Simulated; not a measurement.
Records of electronic-structure calculations.

```cif
data_bi2te3
_symmetry_space_group_name_H-M 'R-3m:H'
_symmetry_Int_Tables_number 166
_cell_length_a 4.3818
_cell_length_b 4.3818
_cell_length_c 30.3050
_cell_angle_alpha 90.000
_cell_angle_beta 90.000
_cell_angle_gamma 120.000
_cell_volume 503.92
loop_
_atom_site_label
_atom_site_type_symbol
_atom_site_symmetry_multiplicity
_atom_site_Wyckoff_symbol
_atom_site_fract_x
_atom_site_fract_y
_atom_site_fract_z
_atom_site_occupancy
Bi1 Bi 6 c 0.66667 0.33333 0.73320 1
Te1 Te 3 a 0.00000 0.00000 0.00000 1
Te2 Te 6 c 0.33333 0.66667 0.87663 1
_calc_subject 'Lattice dynamics of Bi2Te3 (Tellurobismuthite, R-3m)'
_calc_method 'DFT PBEsol, scalar-relativistic, plane waves, PAW; PAW set soft_1'
_calc_program 'unnamed code'
_calc_settings_of_one_run 'cutoff 420 eV, 9×9×9 k-mesh, Gaussian occupations, smearing width 0.01 eV, PAW set soft 1'
_calc_cost '3 runs, 6.1 min in all on 8 threads of Arm Neoverse V2, shared host (the runs of this entry)'
_calc_notes 'Spin-orbit coupling is left out, which can matter for the heavy elements here. The PAW files were made for PBE and serve the other functionals too. These are harmonic frequencies at zero temperature: anharmonic shifts, linewidths and thermal expansion are left out.'
_calc_space_group_after_relaxation_within_0p01_a 'R-3m'
_calc_volume_per_atom '33.6 Å³'
_calc_gap_on_the_k_mesh '0.217 eV'
_calc_highest_optical_mode_at_the_zone_centre_no_lo_to_term '139 cm⁻¹'
_calc_lowest_optical_zone_centre_mode '40.7 cm⁻¹'
_calc_imaginary_modes_at_gamma_the_only_wavevector_solved 'none'
```

[Logs are printed without paths, hosts, clocks, repeated set-up lines and the standing remarks that a program may print on its own settings, such as how far it seeks lower states.]

[Hosts, paths, dates, database ids (printed as entryN), source tags and the programs' standing remarks are cut or masked in the printed files.]
